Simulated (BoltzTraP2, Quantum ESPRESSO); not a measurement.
# Strain and the band edges of AlP

Aim: how do the band edges of AlP move and split under small strains?

Program: Quantum ESPRESSO 7.5. Level of theory: DFT PBEsol, scalar-relativistic, plane waves, PseudoDojo norm-conserving pseudopotentials. Results are calculated unless marked as measured.

The database entry behind the starting cell differs from later determinations by our own check (0.1 to 0.3 % short, probably kX units), so it need not match the best structure at ambient conditions.

## 1. The starting structure

Symmetry: F-43m, No. 216, cubic system. Conventional cell: a = 5.451 Å, b = 5.451 Å, c = 5.451 Å, α = 90.00°, β = 90.00°, γ = 90.00°. Al has 4 P at 2.36 Å nearest. Nearest to P lie 4 Al at 2.36 Å. Farther neighbours are not listed.

## 2. Ground state

The self-consistent density of the unstrained cell, on which its band runs build.

File scf.in:

```
&CONTROL
  calculation = 'scf'
  prefix      = 'x'
  outdir      = './tmp'
  pseudo_dir  = './pseudo'
  tprnfor     = .true.
  tstress     = .true.
/
&SYSTEM
  ibrav       = 0
  nat         = 2
  ntyp        = 2
  ecutwfc     = 44.0
  occupations = 'fixed'
  nbnd        = 6
/
&ELECTRONS
  conv_thr         = 1.0d-12
  mixing_beta      = 0.7
  electron_maxstep = 100
/
ATOMIC_SPECIES
 Al     26.9815  Al.upf
 P      30.9738  P.upf
CELL_PARAMETERS angstrom
     0.000000000    2.725500000    2.725500000
     2.725500000    0.000000000    2.725500000
     2.725500000    2.725500000    0.000000000
ATOMIC_POSITIONS crystal
 Al     0.000000000   0.000000000   0.000000000
 P      0.750000000   0.750000000   0.750000000
K_POINTS automatic
 8 8 8 0 0 0
```

The run is started by

```
$ OMP_NUM_THREADS=1 mpirun -n 8 pw.x -nk 8 -in scf.in > scf.out
```

The log of the run:

```text
Program PWSCF v.7.5

     This program is part of the open-source Quantum ESPRESSO suite
     for quantum simulation of materials; please cite
         "P. Giannozzi et al., J. Phys.:Condens. Matter 21 395502 (2009);
         "P. Giannozzi et al., J. Phys.:Condens. Matter 29 465901 (2017);
         "P. Giannozzi et al., J. Chem. Phys. 152 154105 (2020);
     in publications or presentations arising from this work. More details at

     Message from routine setup:
[...]
Total force =     0.000000     Total SCF correction =     0.000000

     Computing stress (Cartesian axis) and pressure

          total   stress  (Ry/bohr**3)                   (kbar)     P=        8.74
[...]
-0.00000000   0.00005943   0.00000000           -0.00        8.74        0.00
   0.00000000  -0.00000000   0.00005943            0.00       -0.00        8.74

     Writing all to output data dir ./tmp/x.save/ :
     XML data file, charge density, pseudopotentials, collected wavefunctions

   JOB DONE.
[key lines of the parts left out:]
!    total energy              =     -18.56664924 Ry
convergence has been achieved in  12 iterations
```

It took 1.4 s on 8 MPI ranks of Arm Neoverse V2, shared host; peak memory 0.08 GiB; 11 s of CPU time.

Numbers from this step:

```
free energy                  : -252.6121 eV
energy per atom              : -126.3061 eV
volume per atom              : 20.25 Å³
pressure                     : 0.874 GPa
gap on the ground-state mesh : 1.426 eV
```

At this level the gap is 1.43 eV on the k-mesh of the self-consistent run, which can miss the band edges.

## 3. Curvature at the band edges

Central differences along 13 directions give the curvature at each extremum. Two step lengths are used, which the caption names.

File bands.in:

```
&CONTROL
  verbosity = 'high'
  calculation = 'bands'
  prefix      = 'x'
  outdir      = './tmp'
  pseudo_dir  = './pseudo'
/
&SYSTEM
  nbnd = 12
  ibrav       = 0
  nat         = 2
  ntyp        = 2
  ecutwfc     = 44.0
  occupations = 'fixed'
/
&ELECTRONS
  diago_full_acc = .true.
  diago_thr_init = 1.0d-9
  conv_thr         = 1.0d-12
  mixing_beta      = 0.7
  electron_maxstep = 100
/
ATOMIC_SPECIES
 Al     26.9815  Al.upf
 P      30.9738  P.upf
CELL_PARAMETERS angstrom
     0.000000000    2.725500000    2.725500000
     2.725500000    0.000000000    2.725500000
     2.725500000    2.725500000    0.000000000
ATOMIC_POSITIONS crystal
 Al     0.000000000   0.000000000   0.000000000
 P      0.750000000   0.750000000   0.750000000
K_POINTS crystal
 106
   0.000000000 -0.500000000 -0.500000000 1
   0.000000000 -0.482648928 -0.482648928 1
   0.017351072 -0.500000000 -0.482648928 1
   0.017351072 -0.482648928 -0.500000000 1
   0.012269061 -0.487730939 -0.475461879 1
  -0.012269061 -0.487730939 -0.500000000 1
   0.012269061 -0.475461879 -0.487730939 1
  -0.012269061 -0.500000000 -0.487730939 1
      [... 98 more points cut here ...]
```

The run is started by

```
$ OMP_NUM_THREADS=1 mpirun -n 8 pw.x -nk 8 -in bands.in > bands.out
```

The log of the run:

```text
[banner, memory and clock lines left out]
Program PWSCF v.7.5

     Atomic positions and unit cell read from directory:
     ./tmp/x.save/

     Message from routine setup:
     using ibrav=0 with symmetry is DISCOURAGED, use correct ibrav instead

     G-vector sticks info

     bravais-lattice index     =            0
     lattice parameter (alat)  =       7.2838  a.u.
     unit-cell volume          =     273.2531 (a.u.)^3
     number of atoms/cell      =            2
     number of atomic types    =            2
     number of electrons       =         8.00
[...]
16.9517  17.1499  17.1499  17.7712

          k =-0.7071 0.0245-0.0000 (  1358 PWs)   bands (ev):

    -4.1543  -0.3301   2.8734   2.8761   6.4756   7.4154  15.9405  16.0189
    16.6795  17.0243  17.3337  17.9117

          k =-0.7071-0.0000 0.0245 (  1358 PWs)   bands (ev):

    -4.1543  -0.3301   2.8734   2.8761   6.4756   7.4154  15.9405  16.0189
    16.6795  17.0243  17.3337  17.9117

     [... levels at further points cut ...]
          k = 0.0106-0.0106-0.0106 (  1363 PWs)   bands (ev):

    -6.5327   4.9998   5.0223   5.0223   8.2577   9.5315   9.5348   9.5348
    13.7943  13.7943  15.1676  17.1417

     XML data file, pseudopotentials, collected wavefunctions
```

Run time: 2.9 s. Hardware: 8 MPI ranks; peak memory 0.08 GiB; 23 s of CPU time.

This step gave:

```
gap                             : 1.426 eV
least direct gap at the extrema : 3.215 eV
```

Principal masses from central differences at 0.008 and 0.03 1/Å; none where several bands meet, where no mass tensor could be fitted or where the gap at the point is too small for a parabola; 0.04 and 0.08 1/Å away from Γ, where the plane-wave count jumps with k. Band extrema:

```tsv
band	point	k1	k2	k3	valleys in the zone	degeneracy	E - E_VBM (eV)	direct gap there (eV)	m1 (m_e)	m2 (m_e)	m3 (m_e)	DOS mass of one valley (m_e)	conductivity mass (m_e)	non-parabolicity (1/eV)
conduction	X	0	-0.5	-0.5	3	1	1.426	3.562	0.244	0.244	0.752	0.356	0.315	-
valence	Γ	0	0	0	1	3	0	3.215	-	-	-	-	-	-
```

The refined gap is 1.426 eV, within a few meV of the value on the ground-state mesh. The valence top is threefold here, which spin–orbit coupling would split.

## 4. Ground state of the strained cell: uniform, +1 %

Uniform scaling of the cell gives the volume potentials and the stiffness against it.

The cell differs from the one that the last finished run ended in (a 3.854 → 3.893 Å, b 3.854 → 3.893 Å, c 3.854 → 3.893 Å).

Edit scf.in of step 2 so:

```diff
@@ -17,3 +17,3 @@
 &ELECTRONS
-  conv_thr         = 1.0d-12
+  conv_thr         = 1.0d-10
   mixing_beta      = 0.7
@@ -25,5 +25,5 @@
 CELL_PARAMETERS angstrom
-     0.000000000    2.725500000    2.725500000
-     2.725500000    0.000000000    2.725500000
-     2.725500000    2.725500000    0.000000000
+     0.000000000    2.752755000    2.752755000
+     2.752755000    0.000000000    2.752755000
+     2.752755000    2.752755000    0.000000000
 ATOMIC_POSITIONS crystal
```

The run is started by

```
$ OMP_NUM_THREADS=1 mpirun -n 8 pw.x -nk 8 -in scf.in > scf.out
```

The log of the run:

```text
[banner, memory and clock lines left out]
Program PWSCF v.7.5

     Message from routine setup:
     using ibrav=0 with symmetry is DISCOURAGED, use correct ibrav instead

     G-vector sticks info

     bravais-lattice index     =            0
     lattice parameter (alat)  =       7.3567  a.u.
     unit-cell volume          =     281.5330 (a.u.)^3
     number of atoms/cell      =            2
     number of atomic types    =            2
     number of electrons       =         8.00
[...]
atom    2 type  2   force =    -0.00000000    0.00000000   -0.00000000

     Total force =     0.000000     Total SCF correction =     0.000000

     Computing stress (Cartesian axis) and pressure

          total   stress  (Ry/bohr**3)                   (kbar)     P=      -16.62
[...]
0.00000000  -0.00011301   0.00000000            0.00      -16.62        0.00
   0.00000000   0.00000000  -0.00011301            0.00        0.00      -16.62

     XML data file, charge density, pseudopotentials, collected wavefunctions
[key lines of the parts left out:]
!    total energy              =     -18.56641042 Ry
convergence has been achieved in   9 iterations
```

Run time: 1.3 s. Hardware: 8 MPI ranks; peak memory 0.28 GiB.

The run ends at a pressure of -1.66 GPa.

## 5. Strained cell: uniform, +1 %

The levels at the band extrema in this cell.

File bands.in:

```
&CONTROL
  verbosity = 'high'
  calculation = 'bands'
  prefix      = 'x'
  outdir      = './tmp'
  pseudo_dir  = './pseudo'
/
&SYSTEM
  nbnd = 12
  ibrav       = 0
  nat         = 2
  ntyp        = 2
  ecutwfc     = 44.0
  occupations = 'fixed'
/
&ELECTRONS
  diago_full_acc = .true.
  diago_thr_init = 1.0d-9
  conv_thr         = 1.0d-10
  mixing_beta      = 0.7
  electron_maxstep = 100
/
ATOMIC_SPECIES
 Al     26.9815  Al.upf
 P      30.9738  P.upf
CELL_PARAMETERS angstrom
     0.000000000    2.752755000    2.752755000
     2.752755000    0.000000000    2.752755000
     2.752755000    2.752755000    0.000000000
ATOMIC_POSITIONS crystal
 Al     0.000000000   0.000000000   0.000000000
 P      0.750000000   0.750000000   0.750000000
K_POINTS crystal
 4
   0.000000000  0.500000000  0.500000000 1
   0.500000000  0.000000000  0.500000000 1
   0.500000000  0.500000000  0.000000000 1
   0.000000000  0.000000000  0.000000000 1
```

The run is started by

```
$ OMP_NUM_THREADS=1 mpirun -n 8 pw.x -nk 8 -in bands.in > bands.out
```

The log of the run:

```text
[banner, memory and clock lines left out]
Program PWSCF v.7.5

     Atomic positions and unit cell read from directory:
     ./tmp/x.save/

     Message from routine setup:
     using ibrav=0 with symmetry is DISCOURAGED, use correct ibrav instead

     Message from routine divide_et_impera:
     suboptimal parallelization: some nodes have no k-points

     G-vector sticks info

     bravais-lattice index     =            0
     lattice parameter (alat)  =       7.3567  a.u.
     unit-cell volume          =     281.5330 (a.u.)^3
     number of atoms/cell      =            2
[...]
-4.3713  -0.5159   2.6661   2.6661   6.2242   7.1154  15.4942  15.4942
    16.3819  16.6478  16.6478  17.4403

          k = 0.0000 0.7071 0.0000 (  1362 PWs)   bands (ev):

    -4.3713  -0.5159   2.6661   2.6661   6.2242   7.1154  15.4942  15.4942
    16.3819  16.6478  16.6478  17.4403

          k = 0.0000 0.0000 0.7071 (  1362 PWs)   bands (ev):

    -4.3713  -0.5159   2.6661   2.6661   6.2242   7.1154  15.4942  15.4942
    16.3819  16.6478  16.6478  17.4403

          k = 0.0000 0.0000 0.0000 (  1411 PWs)   bands (ev):

    -6.6480   4.7414   4.7414   4.7414   7.7082   9.2056   9.2056   9.2056
    13.4867  13.4867  14.6624  16.7456

     XML data file, pseudopotentials, collected wavefunctions
```

The job ended after 0.89 s (8 MPI ranks; peak memory 0.28 GiB; 6.2 s of CPU time).

From the highest filled level of the list; bands 1 to 4 are filled. Levels at the listed points:

```tsv
k1	k2	k3	band 2 (eV)	band 3 (eV)	band 4 (eV)	band 5 (eV)	band 6 (eV)	band 7 (eV)
0	0.5	0.5	-5.257	-2.075	-2.075	1.483	2.374	10.75
0.5	0	0.5	-5.257	-2.075	-2.075	1.483	2.374	10.75
0.5	0.5	0	-5.257	-2.075	-2.075	1.483	2.374	10.75
0	0	0	0	0	0	2.967	4.464	4.464
```

## 6. Ground state of the strained cell: uniform, -1 %

The same strain reversed: the difference of the two runs gives the linear term.

The cell differs from the one that the last finished run ended in (a 3.893 → 3.816 Å, b 3.893 → 3.816 Å, c 3.893 → 3.816 Å).

Edit scf.in of step 4 so:

```diff
@@ -25,5 +25,5 @@
 CELL_PARAMETERS angstrom
-     0.000000000    2.752755000    2.752755000
-     2.752755000    0.000000000    2.752755000
-     2.752755000    2.752755000    0.000000000
+     0.000000000    2.698245000    2.698245000
+     2.698245000    0.000000000    2.698245000
+     2.698245000    2.698245000    0.000000000
 ATOMIC_POSITIONS crystal
```

The run is started by

```
$ OMP_NUM_THREADS=1 mpirun -n 8 pw.x -nk 8 -in scf.in > scf.out
```

The log of the run:

```text
[banner, memory and clock lines left out]
Program PWSCF v.7.5

     Message from routine setup:
     using ibrav=0 with symmetry is DISCOURAGED, use correct ibrav instead

     G-vector sticks info

     bravais-lattice index     =            0
     lattice parameter (alat)  =       7.2110  a.u.
     unit-cell volume          =     265.1372 (a.u.)^3
     number of atoms/cell      =            2
     number of atomic types    =            2
     number of electrons       =         8.00
[...]
atom    2 type  2   force =    -0.00000000   -0.00000000    0.00000000

     Total force =     0.000000     Total SCF correction =     0.000000

     Computing stress (Cartesian axis) and pressure

          total   stress  (Ry/bohr**3)                   (kbar)     P=       37.68
[...]
-0.00000000   0.00025614   0.00000000           -0.00       37.68        0.00
   0.00000000   0.00000000   0.00025614            0.00        0.00       37.68

     XML data file, charge density, pseudopotentials, collected wavefunctions
[key lines of the parts left out:]
!    total energy              =     -18.56538716 Ry
convergence has been achieved in   9 iterations
```

It took 1.3 s on 8 MPI ranks; peak memory 0.28 GiB; 9.4 s of CPU time.

The run ends at a pressure of 3.77 GPa.

## 7. Strained cell: uniform, -1 %

Edit bands.in of step 5 so:

```diff
@@ -26,5 +26,5 @@
 CELL_PARAMETERS angstrom
-     0.000000000    2.752755000    2.752755000
-     2.752755000    0.000000000    2.752755000
-     2.752755000    2.752755000    0.000000000
+     0.000000000    2.698245000    2.698245000
+     2.698245000    0.000000000    2.698245000
+     2.698245000    2.698245000    0.000000000
 ATOMIC_POSITIONS crystal
```

The run is started by

```
$ OMP_NUM_THREADS=1 mpirun -n 8 pw.x -nk 8 -in bands.in > bands.out
```

The log of the run:

```text
[banner, memory and clock lines left out]
Program PWSCF v.7.5

     Atomic positions and unit cell read from directory:
     ./tmp/x.save/

     Message from routine setup:
     using ibrav=0 with symmetry is DISCOURAGED, use correct ibrav instead

     Message from routine divide_et_impera:
     suboptimal parallelization: some nodes have no k-points

     G-vector sticks info

     bravais-lattice index     =            0
     lattice parameter (alat)  =       7.2110  a.u.
     unit-cell volume          =     265.1372 (a.u.)^3
     number of atoms/cell      =            2
[...]
-3.9308  -0.1448   3.1190   3.1190   6.6838   7.6723  16.5811  16.5811
    17.4637  17.4637  17.6310  18.2359

          k = 0.0000 0.7071 0.0000 (  1298 PWs)   bands (ev):

    -3.9308  -0.1448   3.1190   3.1190   6.6838   7.6723  16.5811  16.5811
    17.4637  17.4637  17.6310  18.2359

          k = 0.0000 0.0000 0.7071 (  1298 PWs)   bands (ev):

    -3.9308  -0.1448   3.1190   3.1190   6.6838   7.6723  16.5811  16.5811
    17.4637  17.4637  17.6310  18.2359

          k = 0.0000 0.0000 0.0000 (  1291 PWs)   bands (ev):

    -6.4186   5.3191   5.3191   5.3191   8.7875   9.8649   9.8649   9.8649
    14.1353  14.1353  15.6654  17.5793

     XML data file, pseudopotentials, collected wavefunctions
```

Wall time 0.9 s (8 MPI ranks); peak memory 0.28 GiB; 6.4 s of CPU time.

From the highest filled level of the list; bands 1 to 4 are filled. Levels at the listed points:

```tsv
k1	k2	k3	band 2 (eV)	band 3 (eV)	band 4 (eV)	band 5 (eV)	band 6 (eV)	band 7 (eV)
0	0.5	0.5	-5.464	-2.2	-2.2	1.365	2.353	11.26
0.5	0	0.5	-5.464	-2.2	-2.2	1.365	2.353	11.26
0.5	0.5	0	-5.464	-2.2	-2.2	1.365	2.353	11.26
0	0	0	0	0	0	3.468	4.546	4.546
```

## 8. Ground state of the strained cell: along z, +1 %

A stretch along z lowers the symmetry: it can split degenerate edges and shift valleys on the z axis against those on x and y.

The cell differs from the one that the last finished run ended in (a 3.816 → 3.874 Å, b 3.816 → 3.874 Å, c 3.816 → 3.854 Å, γ 60.0 → 59.7°).

Edit scf.in of step 6 so:

```diff
@@ -25,5 +25,5 @@
 CELL_PARAMETERS angstrom
-     0.000000000    2.698245000    2.698245000
-     2.698245000    0.000000000    2.698245000
-     2.698245000    2.698245000    0.000000000
+     0.000000000    2.725500000    2.752755000
+     2.725500000    0.000000000    2.752755000
+     2.725500000    2.725500000    0.000000000
 ATOMIC_POSITIONS crystal
```

The run is started by

```
$ OMP_NUM_THREADS=1 mpirun -n 8 pw.x -nk 8 -in scf.in > scf.out
```

The log of the run:

```text
[banner, memory and clock lines left out]
Program PWSCF v.7.5

     Message from routine setup:
     using ibrav=0 with symmetry is DISCOURAGED, use correct ibrav instead

     G-vector sticks info

     bravais-lattice index     =            0
     lattice parameter (alat)  =       7.3203  a.u.
     unit-cell volume          =     275.9857 (a.u.)^3
     number of atoms/cell      =            2
     number of atomic types    =            2
     number of electrons       =         8.00
[...]
atom    2 type  2   force =     0.00000000    0.00000000    0.00000000

     Total force =     0.000000     Total SCF correction =     0.000000

     Computing stress (Cartesian axis) and pressure

          total   stress  (Ry/bohr**3)                   (kbar)     P=       -0.10
[...]
-0.00000000   0.00001362   0.00000000           -0.00        2.00        0.00
  -0.00000000  -0.00000000  -0.00002924           -0.00       -0.00       -4.30

     XML data file, charge density, pseudopotentials, collected wavefunctions
[key lines of the parts left out:]
!    total energy              =     -18.56669066 Ry
convergence has been achieved in   9 iterations
```

Run time: 1.7 s. Hardware: 8 MPI ranks; peak memory 0.28 GiB; 13 s of CPU time.

The run ends at a pressure of -0.01 GPa.

## 9. Strained cell: along z, +1 %

Edit bands.in of step 7 so:

```diff
@@ -26,5 +26,5 @@
 CELL_PARAMETERS angstrom
-     0.000000000    2.698245000    2.698245000
-     2.698245000    0.000000000    2.698245000
-     2.698245000    2.698245000    0.000000000
+     0.000000000    2.725500000    2.752755000
+     2.725500000    0.000000000    2.752755000
+     2.725500000    2.725500000    0.000000000
 ATOMIC_POSITIONS crystal
```

The run is started by

```
$ OMP_NUM_THREADS=1 mpirun -n 8 pw.x -nk 8 -in bands.in > bands.out
```

The log of the run:

```text
[banner, memory and clock lines left out]
Program PWSCF v.7.5

     Atomic positions and unit cell read from directory:
     ./tmp/x.save/

     Message from routine setup:
     using ibrav=0 with symmetry is DISCOURAGED, use correct ibrav instead

     Message from routine divide_et_impera:
     suboptimal parallelization: some nodes have no k-points

     G-vector sticks info

     bravais-lattice index     =            0
     lattice parameter (alat)  =       7.3203  a.u.
     unit-cell volume          =     275.9857 (a.u.)^3
     number of atoms/cell      =            2
[...]
-4.2150  -0.3718   2.7903   2.7908   6.3576   7.2681  15.7478  15.9212
    16.8160  16.8675  16.9959  17.6761

          k = 0.0000 0.7107 0.0000 (  1362 PWs)   bands (ev):

    -4.2150  -0.3718   2.7903   2.7908   6.3576   7.2681  15.7478  15.9212
    16.8160  16.8675  16.9959  17.6761

          k = 0.0000 0.0000 0.7036 (  1362 PWs)   bands (ev):

    -4.2520  -0.4404   2.8600   2.8600   6.4096   7.3584  15.8665  15.8665
    16.7205  16.8907  16.8907  17.7300

          k = 0.0000 0.0000 0.0000 (  1379 PWs)   bands (ev):

    -6.5729   4.8978   4.9456   4.9456   8.0605   9.4177   9.4177   9.4294
    13.6071  13.7891  14.9892  16.8347

     XML data file, pseudopotentials, collected wavefunctions
```

The job ended after 0.91 s (8 MPI ranks; peak memory 0.28 GiB; 6.4 s of CPU time).

From the highest filled level of the list; bands 1 to 4 are filled. Levels at the listed points:

```tsv
k1	k2	k3	band 2 (eV)	band 3 (eV)	band 4 (eV)	band 5 (eV)	band 6 (eV)	band 7 (eV)
0	0.5	0.5	-5.317	-2.155	-2.155	1.412	2.322	10.8
0.5	0	0.5	-5.317	-2.155	-2.155	1.412	2.322	10.8
0.5	0.5	0	-5.386	-2.086	-2.086	1.464	2.413	10.92
0	0	0	-0.0478	0	0	3.115	4.472	4.472
```

(Part 1 of 2 ends here.)

[Launcher and loader lines and one remark on files are left out of these logs.]

[Logs are printed without paths, hosts, clocks, repeated set-up lines and the standing remarks that a program may print on its own settings, such as how far it seeks lower states.]

[Hosts, paths, dates, database ids (printed as entryN), source tags and the programs' standing remarks are cut or masked in the printed files.]
